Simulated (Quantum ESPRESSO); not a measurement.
**Beryllium (P6_3/mmc): functionals and potentials for phonons**

How much do the vibrations of Beryllium (P6_3/mmc) move from one level of theory to another?

Program: Quantum ESPRESSO 7.5. Level of theory: DFT LDA, scalar-relativistic, plane waves, PseudoDojo norm-conserving pseudopotentials. Results are calculated unless marked as measured.

**Measured values to reproduce.**

“D retention and material defects probed using Raman microscopy in JET limiter samples and beryllium-based synthesized samples” (2021, arxiv:2109.15077) quotes from earlier work for Be, hexagonal close-packed (crystalline beryllium, reference value from earlier work): Raman mode (E2g) 455 cm⁻¹ [literature value quoted in the methods section; measurement temperature and sample not …].

Report form: the programs' logs are mostly left out.

## 1. The starting structure

The structure is hexagonal, space group P6_3/mmc (No. 194). Conventional cell: a = 2.285 Å, b = 2.285 Å, c = 3.584 Å, α = 90.00°, β = 90.00°, γ = 120.00°. Be has 12 Be at 2.23 to 2.29 Å nearest.

Coordinates:

```cif
data_structure
_symmetry_space_group_name_H-M 'P 1'
_symmetry_Int_Tables_number 1
_cell_length_a 2.2853
_cell_length_b 2.2853
_cell_length_c 3.5842
_cell_angle_alpha 90.000
_cell_angle_beta 90.000
_cell_angle_gamma 120.000
_cell_volume 16.21
loop_
_atom_site_label
_atom_site_type_symbol
_atom_site_fract_x
_atom_site_fract_y
_atom_site_fract_z
_atom_site_occupancy
Be1 Be 0.33333 0.66667 0.25000 1
Be2 Be 0.66667 0.33333 0.75000 1
```

## 2. A probe with smearing

A cheap run with smearing and empty bands tells whether the crystal has a gap, which decides between fixed occupations and smearing later on.

Input file probe.in:

```
&control
   calculation = 'scf'
   prefix = 'x'
   outdir = './tmp'
   pseudo_dir = './pseudo'
   tprnfor = .true.
   tstress = .true.
   verbosity = 'high'
/
&system
   ibrav = 0
   nat = 2
   ntyp = 1
   ecutwfc = 88.0
   occupations = 'smearing'
   smearing = 'gaussian'
   degauss = 0.01
/
&electrons
   conv_thr = 1.0d-07
   mixing_beta = 0.7
   electron_maxstep = 100
/
ATOMIC_SPECIES
 Be      9.0122  Be.upf
CELL_PARAMETERS angstrom
     2.285300000    0.000000000    0.000000000
    -1.142650000    1.979127855    0.000000000
     0.000000000    0.000000000    3.584200000
ATOMIC_POSITIONS crystal
 Be     0.333333333   0.666666667   0.250000000
 Be     0.666666667   0.333333333   0.750000000
K_POINTS automatic
 9 9 6 0 0 0
```

On the command line:

```bash
OMP_NUM_THREADS=1 mpirun -n 4 pw.x -nk 4 -in probe.in > probe.out
```

Wall time 2.8 s (4 MPI ranks of Intel Xeon at 2.70GHz, shared host); 9.4 s of CPU time.

Numbers from this step:

```
volume per atom   : 8.105 Å³
pressure          : -8.167 GPa
gap on the k-mesh : 0 eV
```

No gap opens on this mesh, so smearing is kept; the start stands at -8.2 GPa.

## 3. Relaxation

The relaxation runs at a cutoff a fifth above that of the response, since stress converges more slowly with the basis than frequencies do. Forces and stress are brought to rest with tight thresholds.

Input file relax.in:

```
&control
   calculation = 'vc-relax'
   prefix = 'x'
   outdir = './tmp'
   pseudo_dir = './pseudo'
   tprnfor = .true.
   tstress = .true.
   forc_conv_thr = 2.0d-05
   etot_conv_thr = 1.0d-07
   nstep = 40
/
&system
   ibrav = 0
   nat = 2
   ntyp = 1
   ecutwfc = 106
   occupations = 'smearing'
   smearing = 'mv'
   degauss = 0.02
/
&electrons
   conv_thr = 1.0d-11
   mixing_beta = 0.7
   electron_maxstep = 100
/
&ions
/
&cell
   press_conv_thr = 0.2
/
ATOMIC_SPECIES
 Be      9.0122  Be.upf
CELL_PARAMETERS angstrom
     2.285300000    0.000000000    0.000000000
    -1.142650000    1.979127855    0.000000000
     0.000000000    0.000000000    3.584200000
ATOMIC_POSITIONS crystal
 Be     0.333333333   0.666666667   0.250000000
 Be     0.666666667   0.333333333   0.750000000
K_POINTS automatic
 18 18 10 0 0 0
```

On the command line:

```bash
OMP_NUM_THREADS=1 mpirun -n 4 pw.x -nk 4 -in relax.in > relax.out
```

Run time: 80 s. Hardware: 4 MPI ranks.

The steps of the relaxation:

```
step  energy less that of the first step (eV)  largest force (eV/Å)  pressure (GPa)  volume (Å³)
   1                                   0.0000                0.0000           -8.10        16.21
   2                                  -0.0246                0.0000           -3.50        15.55
   3                                  -0.0297                0.0000            0.37        15.07
   4                                  -0.0298                0.0000            0.01        15.11
   5                                  -0.0298                0.0000           -0.01        15.12
   6                                  -0.0298                0.0000            0.00        15.12
   7                                  -0.0297                0.0000            0.00        15.12
```

```
conventional cell, symmetrised  before  after  change
                         a (Å)   2.285  2.226  -2.6 %
                         b (Å)   2.285  2.226  -2.6 %
                         c (Å)   3.584  3.524  -1.7 %
              volume (Å³/atom)    8.11   7.56  -6.8 %
```

Final coordinates:

```cif
data_structure
_symmetry_space_group_name_H-M 'P 1'
_symmetry_Int_Tables_number 1
_cell_length_a 2.2255
_cell_length_b 2.2255
_cell_length_c 3.5239
_cell_angle_alpha 90.000
_cell_angle_beta 90.000
_cell_angle_gamma 120.000
_cell_volume 15.12
loop_
_atom_site_label
_atom_site_type_symbol
_atom_site_fract_x
_atom_site_fract_y
_atom_site_fract_z
_atom_site_occupancy
Be1 Be 0.33333 0.66667 0.25000 1
Be2 Be 0.66667 0.33333 0.75000 1
```

The last row of the table of steps is pw.x's closing run on a basis chosen anew for the final cell, so its energy can jump.

This step gave:

* volume per atom: 7.558 Å³
* pressure: -0.001667 GPa

The volume changes by -6.8 % from the cell with which this run began.

## 4. Self-consistent run for the response

Perturbation theory inherits every error of the wavefunctions, so the threshold is set near the limit of the arithmetic. Smearing stays on, as the first look found no gap above 0.3 eV.

Input file scf.in:

```
&control
   calculation = 'scf'
   prefix = 'x'
   outdir = './tmp'
   pseudo_dir = './pseudo'
   tprnfor = .true.
   tstress = .true.
/
&system
   ibrav = 0
   nat = 2
   ntyp = 1
   ecutwfc = 88.0
   occupations = 'smearing'
   smearing = 'mv'
   degauss = 0.02
/
&electrons
   conv_thr = 1.0d-12
   mixing_beta = 0.7
   electron_maxstep = 100
/
ATOMIC_SPECIES
 Be      9.0122  Be.upf
CELL_PARAMETERS angstrom
     2.225536819    0.000000000    0.000000000
    -1.112768410    1.927371422    0.000000000
     0.000000000    0.000000000    3.523936857
ATOMIC_POSITIONS crystal
 Be     0.333333333   0.666666667   0.250000000
 Be     0.666666667   0.333333333   0.750000000
K_POINTS automatic
 20 20 10 0 0 0
```

On the command line:

```bash
OMP_NUM_THREADS=1 mpirun -n 4 pw.x -nk 4 -in scf.in > scf.out
```

The job ended after 13 s (4 MPI ranks; 50 s of CPU time).

This step gave:

- pressure: 0.01467 GPa

The cell stands at 0.015 GPa, close enough for phonons.

## 5. Zone-centre response

At q = 0 one unit cell holds all displacements; symmetry groups them into irreducible representations that are solved one by one. With smeared occupations no response to a homogeneous field can be asked.

Input file ph.in:

```
phonons
&inputph
   prefix = 'x'
   outdir = './tmp'
   fildyn = 'g.dyn'
   tr2_ph = 1.0d-18
   alpha_mix(1) = 0.4
   nmix_ph = 8
/
0.000000000000 0.000000000000 0.000000000000
```

On the command line:

```bash
OMP_NUM_THREADS=1 mpirun -n 4 ph.x -nk 4 -in ph.in > ph.out
```

Wall time 81 s (4 MPI ranks).

This step gave:

* largest acoustic frequency at the zone centre before the sum rule: 3.56 cm⁻¹
* highest optical zone-centre mode (no LO-TO term): 707.9 cm⁻¹
* lowest optical zone-centre mode: 478.1 cm⁻¹

The acoustic modes at Γ come out as far as 3.6 cm⁻¹ from zero, where they should vanish, a small numerical error.

## 6. Zone-centre analysis

A rigid shift of the crystal must cost nothing, but grids and finite bases break this; the acoustic sum rule is imposed before the matrix is diagonalised again.

Input file dynmat.in:

```
&input
   fildyn = 'g.dyn'
   asr = 'crystal'
   fileig = 'dynmat.eig'
/
```

On the command line:

```bash
dynmat.x -in dynmat.in > dynmat.out
```

It took 0.74 s on 1 thread.

Unit eigenvectors of the mass-weighted matrix after the sum rule; no LO-TO term. Modes at Γ:

```
mode  frequency (cm⁻¹)  symmetry
   1               0.0  acoustic
   2               0.0  acoustic
   3               0.0  acoustic
   4             478.1       E2g
   5             478.1       E2g
   6             707.9       B1g
```

Displacements in mode 5 (478.1 cm⁻¹), the largest set to 1:
```
Be1  0.00  1.00  0.00
Be2  0.00 -1.00  0.00
```

Displacements in mode 6 (707.9 cm⁻¹), the largest set to 1:
```
Be1  0.00  0.00  1.00
Be2  0.00  0.00 -1.00
```

The rule moves no optical mode by more than 0.1 cm⁻¹.

## 7. Relaxing the cell and atoms, PBE, PseudoDojo NC

Each level has its own equilibrium cell, and frequencies belong to that cell.

The potential files change with the level, under the same file names as before.

This step: DFT PBE, scalar-relativistic, plane waves, PseudoDojo norm-conserving pseudopotentials (Quantum ESPRESSO 7.5).

Edit relax.in of step 3 so:

```diff
@@ -33,5 +33,5 @@
 CELL_PARAMETERS angstrom
-     2.285300000    0.000000000    0.000000000
-    -1.142650000    1.979127855    0.000000000
-     0.000000000    0.000000000    3.584200000
+     2.225536819    0.000000000    0.000000000
+    -1.112768410    1.927371422    0.000000000
+     0.000000000    0.000000000    3.523936857
 ATOMIC_POSITIONS crystal
```

On the command line:

```bash
OMP_NUM_THREADS=1 mpirun -n 4 pw.x -nk 4 -in relax.in > relax.out
```

Elapsed: 74 s, on 4 MPI ranks.

The steps of the relaxation:

```
step  energy less that of the first step (eV)  largest force (eV/Å)  pressure (GPa)  volume (Å³)
   1                                   0.0000                0.0000            6.97        15.12
   2                                  -0.0152                0.0000            2.08        15.66
   3                                  -0.0168                0.0000            0.12        15.90
   4                                  -0.0169                0.0000            0.00        15.92
   5                                  -0.0169                0.0000           -0.01        15.92
   6                                  -0.0169                0.0000            0.00        15.92
   7                                  -0.0169                0.0000            0.00        15.92
```

```
conventional cell, symmetrised  before  after  change
                         a (Å)   2.226  2.266  +1.8 %
                         b (Å)   2.226  2.266  +1.8 %
                         c (Å)   3.524  3.581  +1.6 %
              volume (Å³/atom)    7.56   7.96  +5.3 %
```

Final coordinates:

```
CELL_PARAMETERS angstrom
2.26589 0.00000 0.00000
-1.13295 1.96232 0.00000
0.00000 0.00000 3.58053
ATOMIC_POSITIONS crystal
Be 0.33333 0.66667 0.25000
Be 0.66667 0.33333 0.75000
```

Numbers from this step:

| Quantity | Value |
| --- | --- |
| volume per atom | 7.960 Å³ |
| pressure | -0.004 GPa |

The volume changes by +5.3 % from the cell with which this run began.

## 8. Ground state, PBE, PseudoDojo NC

Edit scf.in of step 4 so:

```diff
@@ -25,5 +25,5 @@
 CELL_PARAMETERS angstrom
-     2.225536819    0.000000000    0.000000000
-    -1.112768410    1.927371422    0.000000000
-     0.000000000    0.000000000    3.523936857
+     2.265894162    0.000000000    0.000000000
+    -1.132947081    1.962321906    0.000000000
+     0.000000000    0.000000000    3.580527645
 ATOMIC_POSITIONS crystal
```

On the command line:

```bash
OMP_NUM_THREADS=1 mpirun -n 4 pw.x -nk 4 -in scf.in > scf.out
```

Elapsed: 11 s, on 4 MPI ranks; 43 s of CPU time.

Read from the output:

```
pressure : 0.01467 GPa
```

## 9. Zone-centre response, PBE, PseudoDojo NC

It starts from a fresh copy of the ground state of step 8.

ph.in is that of step 5.

On the command line:

```bash
OMP_NUM_THREADS=1 mpirun -n 4 ph.x -nk 4 -in ph.in > ph.out
```

Wall time 78 s (4 MPI ranks).

This step gave:

```
largest acoustic frequency at the zone centre before the sum rule : 34.76 cm⁻¹
highest optical zone-centre mode (no LO-TO term)                  : 686.2 cm⁻¹
lowest optical zone-centre mode                                   : 462.7 cm⁻¹
```

The acoustic modes at Γ come out as far as 34.8 cm⁻¹ from zero, where they should vanish, a sizeable error of basis and grid.

## 10. Zone-centre analysis, PBE, PseudoDojo NC

dynmat.in is that of step 6.

On the command line:

```bash
dynmat.x -in dynmat.in > dynmat.out
```

Elapsed: 0.74 s, on 1 thread.

Unit eigenvectors of the mass-weighted matrix after the sum rule; no LO-TO term. Modes at Γ:

```
mode  frequency (cm⁻¹)  symmetry
   1               0.0  acoustic
   2               0.0  acoustic
   3               0.0  acoustic
   4             462.7       E2g
   5             462.7       E2g
   6             686.2       B1g
```

With PBE and PseudoDojo NC the highest optical mode lies at 686 cm⁻¹, -3.1 % from the first level, in a cell 5.3 % larger.

## 11. Check by a frozen phonon, PBE, PseudoDojo NC

The atoms are moved along one mode, by 0.015 Å at most in any Cartesian component, and the restoring forces give its frequency without the response code: a check of the response kernel of this functional.

Input file frozen.in:

```
&control
   calculation = 'scf'
   prefix = 'x'
   outdir = './tmp'
   pseudo_dir = './pseudo'
   tprnfor = .true.
/
&system
   ibrav = 0
   nat = 2
   ntyp = 1
   ecutwfc = 88.0
   occupations = 'smearing'
   smearing = 'mv'
   degauss = 0.02
/
&electrons
   conv_thr = 1.0d-11
   mixing_beta = 0.7
   electron_maxstep = 100
/
ATOMIC_SPECIES
 Be      9.0122  Be.upf
CELL_PARAMETERS angstrom
     2.265894162    0.000000000    0.000000000
    -1.132947081    1.962321906    0.000000000
     0.000000000    0.000000000    3.580527645
ATOMIC_POSITIONS crystal
 Be     0.333333333   0.666666667   0.254189327
 Be     0.666666667   0.333333333   0.745810673
K_POINTS automatic
 20 20 10 0 0 0
```

On the command line:

```bash
OMP_NUM_THREADS=1 mpirun -n 4 pw.x -nk 4 -in frozen.in > frozen.out
```

Wall time 15 s (4 MPI ranks); 57 s of CPU time.

Numbers from this step:

| Quantity | Value |
| --- | --- |
| frequency from the forces | 686.9 cm⁻¹ |
| frequency from linear response | 686.2 cm⁻¹ |

The forces give 686.9 cm⁻¹ against 686.2 cm⁻¹ from linear response after the sum rule.

## 12. A frozen mode, PBE, PseudoDojo NC

Edit frozen.in of step 11 so:

```diff
@@ -28,4 +28,4 @@
 ATOMIC_POSITIONS crystal
- Be     0.333333333   0.666666667   0.254189327
- Be     0.666666667   0.333333333   0.745810673
+ Be     0.339953237   0.666666667   0.250000000
+ Be     0.660046763   0.333333333   0.750000000
 K_POINTS automatic
```

Elapsed: 41 s, on 4 MPI ranks; 2.7 min of CPU time.

This step gave:

| Quantity | Value |
| --- | --- |
| frequency from the forces | 462.3 cm⁻¹ |
| frequency from linear response | 462.7 cm⁻¹ |

The forces give 462.3 cm⁻¹ against 462.7 cm⁻¹ from linear response after the sum rule.

## 13. Relaxation, PBEsol, PseudoDojo NC

The potential files change with the level, under the same file names as before.

This step: DFT PBEsol, scalar-relativistic, plane waves, PseudoDojo norm-conserving pseudopotentials (Quantum ESPRESSO 7.5).

relax.in is that of step 7.

On the command line:

```bash
OMP_NUM_THREADS=1 mpirun -n 4 pw.x -nk 4 -in relax.in > relax.out
```

Run time: 66 s. Hardware: 4 MPI ranks; 4.4 min of CPU time.

Relaxation path:

```
step  energy less that of the first step (eV)  largest force (eV/Å)  pressure (GPa)  volume (Å³)
   1                                   0.0000                0.0000            5.43        15.12
   2                                  -0.0093                0.0000            1.68        15.54
   3                                  -0.0104                0.0000            0.08        15.74
   4                                  -0.0104                0.0000            0.00        15.75
   5                                  -0.0104                0.0000           -0.01        15.75
   6                                  -0.0105                0.0000           -0.01        15.75
```

```
conventional cell, symmetrised  before  after  change
                         a (Å)   2.226  2.257  +1.4 %
                         b (Å)   2.226  2.257  +1.4 %
                         c (Å)   3.524  3.570  +1.3 %
              volume (Å³/atom)    7.56   7.87  +4.2 %
```

Final coordinates:

```cif
data_structure
_symmetry_space_group_name_H-M 'P 1'
_symmetry_Int_Tables_number 1
_cell_length_a 2.2569
_cell_length_b 2.2569
_cell_length_c 3.5700
_cell_angle_alpha 90.000
_cell_angle_beta 90.000
_cell_angle_gamma 120.000
_cell_volume 15.75
loop_
_atom_site_label
_atom_site_type_symbol
_atom_site_fract_x
_atom_site_fract_y
_atom_site_fract_z
_atom_site_occupancy
Be1 Be 0.33333 0.66667 0.25000 1
Be2 Be 0.66667 0.33333 0.75000 1
```

Read from the output:

| Quantity | Value |
| --- | --- |
| volume per atom | 7.874 Å³ |
| pressure | -0.006667 GPa |

The volume changes by +4.2 % from the cell with which this run began.

(Continued in part 2 of 2.)

[Host names and launcher messages were left out of these logs when they were recorded.]

[Logs are printed without paths, hosts, clocks, repeated set-up lines and the standing remarks that a program may print on its own settings, such as how far it seeks lower states.]

[Hosts, paths, dates, database ids (printed as entryN), source tags and the programs' standing remarks are cut or masked in the printed files.]
